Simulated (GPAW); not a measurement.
Entries from a set of simulations; values are calculated unless marked as measured.

```json
{"subject": "SrLi2SnS4 (I-42m): G0W0 with GPAW, start to end", "lattice_ang": [[-3.3295, 3.3295, 3.959], [3.3295, -3.3295, 3.959], [3.3295, 3.3295, -3.959]], "atoms": [["Li", 0.25, 0.75, 0.5], ["Li", 0.75, 0.25, 0.5], ["Sr", 0.5, 0.5, 0.0], ["Sn", 0.0, 0.0, 0.0], ["S", 0.0353, 0.0353, 0.4132], ["S", 0.9647, 0.3779, 0.0], ["S", 0.6221, 0.6221, 0.5868], ["S", 0.3779, 0.9647, 0.0]], "method": "DFT, PBE, plane waves, PAW (and 1 further level or step)", "program": "GPAW 26.7.0", "settings_of_one_run": "cutoff 600 eV, GPAW PAW setups 1.2.1 data release, 2×2×2 k-mesh, nbands 150", "cost": "3 runs, 2.6 min in all on 4 MPI ranks of Arm Neoverse V1, shared host (the runs of this entry)", "notes": "The cell and positions come from the Crystallography Open Database and are kept as given unless a step says otherwise. Limits: no spin-orbit coupling. Only 2 of the mesh’s irreducible points were corrected, so a valley elsewhere could overtake. Bands and cutoff are finite, so the gap is not at the basis limit. The miss can reach some tenths of an eV and take either sign; the mesh is an error of its own. The 2×2×2 mesh is coarse for this cell, which bears on the long-range parts of exchange and screening.", "results": {"pbe_gap": "2.68 eV, direct", "g0w0_gap_on_the_mesh": "4.10 eV", "gw_settings": "2×2×2 mesh, 140 bands, screening to 50 eV, Godby-Needs plasmon pole", "known_limits": "not at the basis limit; no spin-orbit coupling; coarse k mesh"}}
```

[Paths, hosts, dates, memory and timing lines, banners, echoed tables and standing remarks are left out of the program output.]

[Logs are printed without paths, hosts, clocks, repeated set-up lines and the standing remarks that a program may print on its own settings, such as how far it seeks lower states.]

[Runs of the session that timed out or met a known fault of the program may be left out.]

[Hosts, paths, dates, database ids (printed as entryN), source tags and the programs' standing remarks are cut or masked in the printed files.]
